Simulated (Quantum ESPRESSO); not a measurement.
Entries from a set of simulations; values are calculated unless marked as measured.

## Bands by layer and vacuum level of the (100) face of bcc Rb (6-atom slab)

The cell holds 6 atoms: 6 Rb. Cell: a = 5.605 Å, b = 5.605 Å, c = 30.012 Å, α = 90.0°, β = 90.0°, γ = 90.0°. It derives from Rb. How the cell was made: stoichiometric; both faces alike.; then relaxed. Regions: L1, 1 atom (1 Rb); L2, 1 atom (1 Rb); L3, 1 atom (1 Rb); rest, 3 atoms (3 Rb). Vacuum lies along c.

```xyz
6
Lattice="5.6050 0.0000 0.0000 0.0000 5.6050 0.0000 0.0000 0.0000 30.0125" Properties=species:S:1:pos:R:3
Rb    5.6050    5.6050   22.0125
Rb    2.8025    2.8025   19.2100
Rb    5.6050    5.6050   16.4075
Rb    2.8025    2.8025   13.6050
Rb    5.6050    5.6050   10.8025
Rb    2.8025    2.8025    8.0000
```

```
method                 : DFT, PBEsol, plane waves, ultrasoft GBRV pseudopotentials, scalar-relativistic
program                : Quantum ESPRESSO 7.5
settings of one run    : cutoff 544.2 eV, 8×8×1 k-mesh, fd occupations, smearing width 0.05 eV, gbrv-pbesol-1.5, 55 bands, photon energies (21.2, 100, 250, 1486.7, 5950) eV, gaussian fwhm 0.3 eV, lorentzian fwhm at zero 0.1 eV, lorentzian slope 0.05 eV per eV, sample temperature 300 K, light linear, emission gaussian fwhm 0.2 eV, emission angle 30 deg from the normal, DOS method Gaussian
work function          : 2.15 eV
states held at the top : 2.35 eV at M (38 % on each face)
```

The Fermi level of the (100) face of bcc Rb (6-atom slab) lies 2.15 eV below the vacuum. 1 level of weight over 0.3 between −3.0 and 3.0 eV at the labelled points keeps to the outer layers (over 36 % in the top region, under 6 % in the middle), as surface states do (in so thin a slab a quantum-well level with a node in the middle can look the same); it lies at 2.35 eV (M), an empty state that only inverse or two-photon photoemission would see.

Measured cost of this study's runs, whether or not they are used above (PBEsol, Rb, 6 atoms, cutoff 544.2 eV), on shared hosts:

| program | run | k-mesh | hardware | wall time |
| --- | --- | --- | --- | --- |
| Quantum ESPRESSO's pw.x | relaxation of atoms | 6×6×1 | 4 MPI ranks of Arm Neoverse V2 | 1.9 min |
| Quantum ESPRESSO's pw.x | SCF | 8×8×1 | 4 MPI ranks of Arm Neoverse V2 | 4 min |
| Quantum ESPRESSO's pp.x and average.x | post-processing | 8×8×1 | 1 thread of Arm Neoverse V2 | 2.6 s |
| Quantum ESPRESSO's projwfc.x | projections | 8×8×1 | 4 MPI ranks of Arm Neoverse V2 | 2.1 s |
| Quantum ESPRESSO's pw.x | bands at fixed density | – | 4 MPI ranks of Arm Neoverse V2 | 6.1 min |

Each time is that of one step. Some steps read the files of earlier runs, which need not all be listed here.

[Logs are printed without paths, hosts, clocks, repeated set-up lines and the standing remarks that a program may print on its own settings, such as how far it seeks lower states.]

[Hosts, paths, dates, database ids (printed as entryN), source tags and the programs' standing remarks are cut or masked in the printed files.]

[Maps of the electrostatic potential energy from the unnamed code leave out the sawtooth potential of an applied field or a dipole correction, so their vacuum need not be flat; work functions include it.]
